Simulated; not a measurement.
# GaSb under biaxial strain, [111] free

How do the gap, the valleys and the masses of GaSb change in a film strained to its substrate, grown along [111]? The cell was relaxed beforehand at this level; its volume lies 0.7 % over that of the starting entry.

Program: an electronic-structure code. Level of theory: DFT r2SCAN, spin-orbit coupling, plane waves, PAW; PAW set soft_1. Results are calculated unless marked as measured.

The database entry behind the starting cell differs from later determinations by our own check (about 0.4 % long), so it need not match the best structure at ambient conditions.

## Step 1: The structure

The structure is cubic, space group F-43m (No. 216). Conventional cell: a = 6.133 Å, b = 6.133 Å, c = 6.133 Å, α = 90.00°, β = 90.00°, γ = 90.00°. Ga has 4 Sb at 2.66 Å nearest. Nearest to Sb lie 4 Ga at 2.66 Å. Farther neighbours are not listed.

## Step 2: Tighter thresholds

The runs that follow take small differences, which need a base closer to rest than an ordinary relaxation gives.

Input file input.yaml:

```yaml
crystal:
  lattice:
    - [0.0, 3.0664955282, 3.0664955282]
    - [3.0664955282, 0.0, 3.0664955282]
    - [3.0664955282, 3.0664955282, 0.0]
  atoms:
    - { symbol: Ga, position: [0.0, 0.0, 0.0] }
    - { symbol: Sb, position: [0.75, 0.75, 0.75] }
kpoints:
  mp_grid: { grid: [8, 8, 8] }
hamiltonian:
  xc: r2scan
  pseudopotentials: { kind: paw_fr, paw: { folder: soft_1 } }
scf:
  occupations: { method: gaussian, width: 0.01 }
output:
  forces: true
  stress: true
  eigenvalues: true
magnetization:
  noncollinear: true
  spin_orbit: true
relax:
  adjacent_minimum: "off"
  f_tol: 0.001
  max_steps: 60
  cell: { stress_tol: 0.01 }
```

Command:

```bash
$ dft run input.yaml --threads 4 --pin off --max-ram 9216MiB --backend cpu --events-out ev --progress --plain --runs-dir out
```

Numbers of over 12 decimals in the logs are rounded to 6 here.

What it wrote:

```text
Engine: dft, x86_64-unknown-linux-gnu
Pseudopotentials: kind: paw_fr
Pseudopotential: Ga, paw, valence charge 13, recommended cutoff 500 eV (meta_gga), soft_1/Ga.paw
Pseudopotential: Sb, paw, valence charge 15, recommended cutoff 500 eV (meta_gga), soft_1/Sb.paw
Functional definition: r2SCAN
  parameter k0 = 0.174
  parameter k1 = 0.065
  parameter a1 = 4.9479
[...]
F+E_penalty+E_count = -10276.65464661 eV   max|allowed force component| = 9.136e-17 eV/Å   (the final SCF, on the basis selected at the relaxed cell)
  cell:  # Å, volume = 57.6709 Å³
    - [0.0, 3.0664955282, 3.0664955282]
    - [3.0664955282, 0.0, 3.0664955282]
    - [3.0664955282, 3.0664955282, 0.0]
  atoms:
    - { symbol: Ga, position: [0.0, 0.0, 0.0] }
    - { symbol: Sb, position: [0.750000, 0.750000, 0.750000] }
[key lines of the parts left out:]
SCF converged after 6 iterations
Magnetization: |M| = 0.0000 μB,  M = (+0.0000, +0.0000, +0.0000) μB
Free energy (F): -10276.654647 eV
Fermi energy:    7.858404 eV
P = ⅓ Tr σ = -0.0007 GPa (-0.007 kbar)
```

It took 36 s on 4 threads of Intel Xeon at 2.50GHz (Skylake/Cascade Lake), shared host; peak memory 0.83 GiB.

Little changed from the start: no atom moved by 0.005 Å and no cell edge by 0.1 %.

This step gave:

```yaml
free_energy: -10276.6546 eV
pressure: -6.77e-4 GPa
energy_per_atom: -5138.3273 eV
volume_per_atom: 28.84 Å³/atom
vbm_k: 0, 0, 0
cbm_k: 0, 0, 0
gap_on_the_ground_state_mesh: 0.2017 eV
direct_gap_on_the_ground_state_mesh: 0.2017 eV
```

## Step 3: Cell, strain +0 %

A self-consistent run at this geometry gives its density, potential and energy.

The unstrained member of the series.

input.yaml: that of step 2 with these lines changed.

```diff
@@ -14,3 +14,3 @@
 scf:
-  occupations: { method: gaussian, width: 0.01 }
+  occupations: { method: gaussian, width: 0.02 }
 output:
@@ -22,6 +22 @@
   spin_orbit: true
-relax:
-  adjacent_minimum: "off"
-  f_tol: 0.001
-  max_steps: 60
-  cell: { stress_tol: 0.01 }
```

What it wrote:

```text
[...]
Crystal: 2 atoms, lattice volume = 57.671 Å³
Basis set: ecut = 500 eV, 1459 PW (Γ), exchange–correlation on 128×128×128 points (64 copies of the dense FFT grid, shifted against one another)
Bands: 36, of which v1, the nominal top of the filled ones, is band 28 counted from 1 (27 counted from 0)
[...]
k-point 0: bands = [... 24 lower, 7.7574, 7.7574, 7.7574, 7.7574, 7.9591, 7.9591, 10.3952, 10.3952, ... 4 higher]
  k-point 1: bands = [... 24 lower, 7.0531, 7.0531, 7.4842, 7.4847, 8.8573, 8.8573, 10.8130, 10.8130, ... 4 higher]
  k-point 2: bands = [... 24 lower, 6.5902, 6.5902, 7.0053, 7.0056, 8.6297, 8.6297, 11.3550, 11.3550, ... 4 higher]
  k-point 28: bands = [... 24 lower, 3.8981, 4.2218, 4.3382, 4.3545, 11.3216, 11.6947, 12.1577, 12.2007, ... 4 higher]
[key lines of the parts left out:]
SCF converged after 8 iterations
Magnetization: |M| = 0.0000 μB,  M = (+0.0000, +0.0000, +0.0000) μB
Free energy (F): -10276.654647 eV
Fermi energy:    7.858902 eV
P = ⅓ Tr σ = -0.0005 GPa (-0.005 kbar)
```

Wall time 17 s (4 threads); peak memory 0.81 GiB; 58 s of CPU time.

The pressure is 0.00 GPa.

The run ends at a pressure of 0.00 GPa.

## Step 4: Band edges, strain +0 %

The curvature is taken from levels at small steps around each extremum, in 13 directions and at two step lengths.

input.yaml, the sections that differ from step 3:

```yaml
scf:
  occupations: { method: gaussian, width: 0.01 }
  n_extra_bands: 16
output:
  eigenvalues: true
  eigenstates:
    kpoints:
      - [0.0, 0.0, 0.0]
      - [0.0, 0.003904383, 0.003904383]
      - [0.003904383, 0.0, 0.003904383]
      - [0.003904383, 0.003904383, 0.0]
      - [0.002760816, 0.002760816, 0.005521632]
      - [-0.002760816, 0.002760816, 0.0]
      - [0.002760816, 0.005521632, 0.002760816]
      - [-0.002760816, 0.0, 0.002760816]
      [... 204 more points cut here ...]
checkpoint:
  read: start.run
  write: ck
  compress: false
  write_wavefunctions: false
  write_every: 100000
# crystal, kpoints, hamiltonian, magnetization: as in step 3
```

What it wrote:

```text
[...]
Crystal: 2 atoms, lattice volume = 57.671 Å³
Basis set: ecut = 500 eV, 1459 PW (Γ), exchange–correlation on 128×128×128 points (64 copies of the dense FFT grid, shifted against one another)
Bands: 44, of which v1, the nominal top of the filled ones, is band 28 counted from 1 (27 counted from 0)
Symmetry: 24 space group operations + 24 with time reversal
[...]
k-point 0: bands = [... 24 lower, 7.7574, 7.7574, 7.7574, 7.7574, 7.9591, 7.9591, 10.3952, 10.3952, ... 12 higher]
  k-point 1: bands = [... 24 lower, 7.0530, 7.0530, 7.4842, 7.4847, 8.8573, 8.8573, 10.8130, 10.8130, ... 12 higher]
  k-point 2: bands = [... 24 lower, 6.5902, 6.5902, 7.0053, 7.0056, 8.6297, 8.6297, 11.3550, 11.3550, ... 12 higher]
  k-point 28: bands = [... 24 lower, 3.8981, 4.2218, 4.3382, 4.3545, 11.3216, 11.6947, 12.1577, 12.2007, ... 12 higher]
[key lines of the parts left out:]
SCF converged after 3 iterations
Magnetization: |M| = 0.0000 μB,  M = (+0.0000, +0.0000, +0.0000) μB
Free energy (F): -10276.654647 eV
Fermi energy:    7.858395 eV
```

It took 74 s on 4 threads; peak memory 1.1 GiB.

Principal masses from central differences at 0.008 and 0.03 1/Å; none where several bands meet, where no mass tensor could be fitted or where the gap at the point is too small for a parabola. Band extrema:

| band | point | k1 | k2 | k3 | valleys in the zone | degeneracy | E - E_VBM (eV) | direct gap there (eV) | m1 (m_e) | m2 (m_e) | m3 (m_e) | DOS mass of one valley (m_e) | conductivity mass (m_e) | non-parabolicity (1/eV) |
| --- | --- | --- | --- | --- | --- | --- | --- | --- | --- | --- | --- | --- | --- | --- |
| conduction | Γ | 0 | 0 | 0 | 1 | 2 | 0.2017 | 0.2017 | 0.0154 | 0.0154 | 0.0154 | 0.0154 | 0.0154 | 4.1 |
| conduction | L | 0 | 0 | -0.5 | 4 | 2 | 0.4669 | 1.699 | 0.0876 | 0.0876 | 1.68 | 0.235 | 0.128 | 0.51 |
| conduction | Γ-X | 0 | 0.4162 | 0.4162 | 6 | 2 | 0.8791 | 3.538 | 0.198 | 0.198 | 1.27 | 0.368 | 0.275 | - |
| valence | Γ | 0 | 0 | 0 | 1 | 4 | 0 | 0.2017 | - | - | - | - | - | - |

The gap is 0.202 eV.

## Step 5: Cell, strain -0.5 %

The strain in the plane is imposed. The free axis is adjusted in a few runs until its stress vanishes, with the ions relaxed where symmetry leaves them free; the last run is shown.

The cell differs from the one that the last finished run ended in (α 60.0 → 59.7°, β 60.0 → 59.7°, γ 60.0 → 59.7°).

input.yaml, the sections that differ from step 4:

```yaml
crystal:
  lattice:
    - [0.0147629801, 3.0659260306, 3.0659260306]
    - [3.0659260306, 0.0147629801, 3.0659260306]
    - [3.0659260306, 3.0659260306, 0.0147629801]
  atoms:
    - { symbol: Ga, position: [0.0, 0.0, 0.0] }
    - { symbol: Sb, position: [0.75, 0.75, 0.75] }
scf:
  occupations: { method: gaussian, width: 0.02 }
output:
  forces: true
  stress: true
  eigenvalues: true
relax:
  adjacent_minimum: "off"
  f_tol: 0.001
  max_steps: 60
# kpoints, hamiltonian, magnetization: as in step 4
# checkpoint: removed
```

What it wrote:

```text
[...]
k-point 64: bands = [... 24 lower, 6.2474, 6.2474, 6.6505, 6.6505, 8.4154, 8.4154, 11.6437, 11.6437, ... 4 higher]
--- Relaxed structure (4 steps of the walk, 4 accepted, 0 SCFs on fresh bases) ---
  F+E_penalty+E_count = -10276.65351891 eV   max|allowed force component| = 1.905e-4 eV/Å
  atoms:
    - { symbol: Ga, position: [-0.000331109, -0.000331109, -0.000331109] }
    - { symbol: Sb, position: [0.750331, 0.750331, 0.750331] }
[key lines of the parts left out:]
SCF converged after 2 iterations
Magnetization: |M| = 0.0000 μB,  M = (+0.0000, +0.0000, +0.0000) μB
Free energy (F): -10276.653519 eV
Fermi energy:    8.000645 eV
P = ⅓ Tr σ = 0.4226 GPa (4.226 kbar)
```

The job ended after 2.1 min (4 threads; peak memory 0.93 GiB; 7.8 min of CPU time).

No atom moved by 0.005 Å in the relaxation.

With a free strain of +0.22 %, built into this cell, the stress on the free axis is gone.

## Step 6: Band edges, strain -0.5 %

Input file input.yaml:

```yaml
crystal:
  lattice:
    - [0.0147629801, 3.0659260306, 3.0659260306]
    - [3.0659260306, 0.0147629801, 3.0659260306]
    - [3.0659260306, 3.0659260306, 0.0147629801]
  atoms:
    - { symbol: Ga, position: [-0.0003311087, -0.0003311087, -0.0003311087] }
    - { symbol: Sb, position: [0.7503311087, 0.7503311087, 0.7503311087] }
kpoints:
  mp_grid: { grid: [8, 8, 8] }
hamiltonian:
  xc: r2scan
  pseudopotentials: { kind: paw_fr, paw: { folder: soft_1 } }
scf:
  occupations: { method: gaussian, width: 0.01 }
  n_extra_bands: 16
output:
  eigenvalues: true
  eigenstates:
    kpoints:
      - [0.0, 0.0, 0.0]
      - [1.8797e-05, 0.003903658, 0.003903658]
      - [0.003903658, 1.8797e-05, 0.003903658]
      - [0.003903658, 0.003903658, 1.8797e-05]
      - [0.002773595, 0.002773595, 0.005520606]
      - [-0.002747012, 0.002747012, 0.0]
      - [0.002773595, 0.005520606, 0.002773595]
      - [-0.002747012, 0.0, 0.002747012]
      [... 204 more points cut here ...]
magnetization:
  noncollinear: true
  spin_orbit: true
checkpoint:
  read: start.run
  write: ck
  compress: false
  write_wavefunctions: false
  write_every: 100000
```

What it wrote:

```text
[...]
Crystal: 2 atoms, lattice volume = 57.223 Å³
Basis set: ecut = 500 eV, 1459 PW (Γ), exchange–correlation on 128×128×128 points (64 copies of the dense FFT grid, shifted against one another)
Bands: 44, of which v1, the nominal top of the filled ones, is band 28 counted from 1 (27 counted from 0)
Symmetry: 6 space group operations + 6 with time reversal
[...]
k-point 0: bands = [... 24 lower, 7.8408, 7.8408, 7.8809, 7.8809, 8.1204, 8.1204, 10.4923, 10.4923, ... 12 higher]
  k-point 1: bands = [... 24 lower, 7.1387, 7.1503, 7.5772, 7.5772, 8.9756, 8.9797, 10.9066, 10.9101, ... 12 higher]
  k-point 2: bands = [... 24 lower, 6.6712, 6.6762, 7.0907, 7.0907, 8.7319, 8.7359, 11.4532, 11.4579, ... 12 higher]
  k-point 64: bands = [... 24 lower, 6.2474, 6.2474, 6.6505, 6.6505, 8.4154, 8.4154, 11.6437, 11.6437, ... 12 higher]
[key lines of the parts left out:]
SCF converged after 3 iterations
Magnetization: |M| = 0.0000 μB,  M = (+0.0000, +0.0000, +0.0000) μB
Free energy (F): -10276.653519 eV
Fermi energy:    8.000645 eV
```

Run time: 91 s. Hardware: 4 threads; peak memory 1.1 GiB; 5.9 min of CPU time.

Principal masses from central differences at 0.008 and 0.03 1/Å; none where several bands meet, where no mass tensor could be fitted or where the gap at the point is too small for a parabola; none for the valence maximum, since another band lies close below it and the curvature changes within a few kT or between the two step lengths. Band extrema:

| band | point | k1 | k2 | k3 | valleys in the zone | degeneracy | E - E_VBM (eV) | direct gap there (eV) | m1 (m_e) | m2 (m_e) | m3 (m_e) | DOS mass of one valley (m_e) | conductivity mass (m_e) | non-parabolicity (1/eV) |
| --- | --- | --- | --- | --- | --- | --- | --- | --- | --- | --- | --- | --- | --- | --- |
| conduction | Γ | 0 | 0 | 0 | 1 | 2 | 0.2395 | 0.2395 | 0.0185 | 0.0185 | 0.0195 | 0.0188 | 0.0188 | 3.3 |
| conduction | L | 0 | 0.5 | 0 | 3 | 2 | 0.441 | 1.718 | 0.0873 | 0.0884 | 1.68 | 0.235 | 0.128 | 0.52 |
| conduction | L | 0.5 | 0.5 | 0.5 | 1 | 2 | 0.5345 | 1.765 | 0.0889 | 0.0889 | 1.7 | 0.238 | 0.13 | 0.51 |
| valence | Γ | 0 | 0 | 0 | 1 | 2 | 0 | 0.2395 | - | - | - | - | - | - |

The gap is 0.239 eV, +38 meV against the first member of the series.

## Step 7: Cell, strain +0.5 %

The cell differs from the one that the last finished run ended in (α 59.7 → 60.3°, β 59.7 → 60.3°, γ 59.7 → 60.3°; other edges change by under 0.2 %).

input.yaml, the sections that differ from step 6:

```yaml
crystal:
  lattice:
    - [-0.0147629801, 3.0670650258, 3.0670650258]
    - [3.0670650258, -0.0147629801, 3.0670650258]
    - [3.0670650258, 3.0670650258, -0.0147629801]
  atoms:
    - { symbol: Ga, position: [0.0, 0.0, 0.0] }
    - { symbol: Sb, position: [0.75, 0.75, 0.75] }
scf:
  occupations: { method: gaussian, width: 0.02 }
output:
  forces: true
  stress: true
  eigenvalues: true
relax:
  adjacent_minimum: "off"
  f_tol: 0.001
  max_steps: 60
# kpoints, hamiltonian, magnetization: as in step 6
# checkpoint: removed
```

What it wrote:

```text
[...]
Crystal: 2 atoms, lattice volume = 58.120 Å³
Basis set: ecut = 500 eV, 1459 PW (Γ), exchange–correlation on 128×128×128 points (64 copies of the dense FFT grid, shifted against one another)
Bands: 36, of which v1, the nominal top of the filled ones, is band 28 counted from 1 (27 counted from 0)
[...]
k-point 64: bands = [... 24 lower, 6.0042, 6.0042, 6.4023, 6.4023, 8.0375, 8.0375, 11.3836, 11.3836, ... 4 higher]
--- Relaxed structure (4 steps of the walk, 4 accepted, 0 SCFs on fresh bases) ---
  F+E_penalty+E_count = -10276.65355031 eV   max|allowed force component| = 3.289e-4 eV/Å
  atoms:
    - { symbol: Ga, position: [0.000319063, 0.000319063, 0.000319063] }
    - { symbol: Sb, position: [0.749681, 0.749681, 0.749681] }
[key lines of the parts left out:]
SCF converged after 2 iterations
Magnetization: |M| = 0.0000 μB,  M = (+0.0000, +0.0000, +0.0000) μB
Free energy (F): -10276.653550 eV
Fermi energy:    7.736277 eV
P = ⅓ Tr σ = -0.4020 GPa (-4.020 kbar)
```

Run time: 2.1 min. Hardware: 4 threads; peak memory 0.94 GiB; 7.7 min of CPU time.

No atom moved by 0.005 Å in the relaxation.

With a free strain of -0.22 %, built into this cell, the stress on the free axis is gone.

## Step 8: Band edges, strain +0.5 %

Input file input.yaml:

```yaml
crystal:
  lattice:
    - [-0.0147629801, 3.0670650258, 3.0670650258]
    - [3.0670650258, -0.0147629801, 3.0670650258]
    - [3.0670650258, 3.0670650258, -0.0147629801]
  atoms:
    - { symbol: Ga, position: [0.0003190632, 0.0003190632, 0.0003190632] }
    - { symbol: Sb, position: [0.7496809368, 0.7496809368, 0.7496809368] }
kpoints:
  mp_grid: { grid: [8, 8, 8] }
hamiltonian:
  xc: r2scan
  pseudopotentials: { kind: paw_fr, paw: { folder: soft_1 } }
scf:
  occupations: { method: gaussian, width: 0.01 }
  n_extra_bands: 16
output:
  eigenvalues: true
  eigenstates:
    kpoints:
      - [0.0, 0.0, 0.0]
      - [-1.8797e-05, 0.003905108, 0.003905108]
      - [0.003905108, -1.8797e-05, 0.003905108]
      - [0.003905108, 0.003905108, -1.8797e-05]
      - [0.002748037, 0.002748037, 0.005522657]
      - [-0.00277462, 0.00277462, 0.0]
      - [0.002748037, 0.005522657, 0.002748037]
      - [-0.00277462, 0.0, 0.00277462]
      [... 204 more points cut here ...]
magnetization:
  noncollinear: true
  spin_orbit: true
checkpoint:
  read: start.run
  write: ck
  compress: false
  write_wavefunctions: false
  write_every: 100000
```

What it wrote:

```text
[...]
Crystal: 2 atoms, lattice volume = 58.120 Å³
Basis set: ecut = 500 eV, 1459 PW (Γ), exchange–correlation on 128×128×128 points (64 copies of the dense FFT grid, shifted against one another)
Bands: 44, of which v1, the nominal top of the filled ones, is band 28 counted from 1 (27 counted from 0)
Symmetry: 6 space group operations + 6 with time reversal
[...]
k-point 0: bands = [... 24 lower, 7.6372, 7.6372, 7.6722, 7.6722, 7.8004, 7.8004, 10.2937, 10.2937, ... 12 higher]
  k-point 1: bands = [... 24 lower, 6.9552, 6.9656, 7.3949, 7.3949, 8.7334, 8.7380, 10.7100, 10.7126, ... 12 higher]
  k-point 2: bands = [... 24 lower, 6.5040, 6.5086, 6.9228, 6.9228, 8.5241, 8.5282, 11.2495, 11.2535, ... 12 higher]
  k-point 64: bands = [... 24 lower, 6.0042, 6.0042, 6.4023, 6.4023, 8.0375, 8.0375, 11.3836, 11.3836, ... 12 higher]
[key lines of the parts left out:]
SCF converged after 3 iterations
Magnetization: |M| = 0.0000 μB,  M = (+0.0000, +0.0000, +0.0000) μB
Free energy (F): -10276.653550 eV
Fermi energy:    7.736277 eV
```

The job ended after 90 s (4 threads; peak memory 1.1 GiB).

Principal masses from central differences at 0.008 and 0.03 1/Å; none where several bands meet, where no mass tensor could be fitted or where the gap at the point is too small for a parabola; none for the valence maximum, since another band lies close below it and the curvature changes within a few kT or between the two step lengths. Band extrema:

| band | point | k1 | k2 | k3 | valleys in the zone | degeneracy | E - E_VBM (eV) | direct gap there (eV) | m1 (m_e) | m2 (m_e) | m3 (m_e) | DOS mass of one valley (m_e) | conductivity mass (m_e) | non-parabolicity (1/eV) |
| --- | --- | --- | --- | --- | --- | --- | --- | --- | --- | --- | --- | --- | --- | --- |
| conduction | Γ | 0 | 0 | 0 | 1 | 2 | 0.1282 | 0.1282 | 0.0112 | 0.0127 | 0.0127 | 0.0122 | 0.0121 | 5.1 |
| conduction | L | 0 | 0.5 | 0 | 3 | 2 | 0.4552 | 1.679 | 0.0869 | 0.088 | 1.69 | 0.234 | 0.128 | 0.52 |
| conduction | L | 0.5 | 0.5 | 0.5 | 1 | 2 | 0.3653 | 1.635 | 0.0864 | 0.0864 | 1.66 | 0.231 | 0.126 | 0.53 |
| valence | Γ | 0 | 0 | 0 | 1 | 2 | 0 | 0.1282 | - | - | - | - | - | - |

The gap is 0.128 eV, -73 meV against the first member of the series.

(Continued in part 2 of 3.)

[Launcher and loader lines and one remark on files are left out of these logs.]

[Logs are printed without paths, hosts, clocks, repeated set-up lines and the standing remarks that a program may print on its own settings, such as how far it seeks lower states.]

[Hosts, paths, dates, database ids (printed as entryN), source tags and the programs' standing remarks are cut or masked in the printed files.]
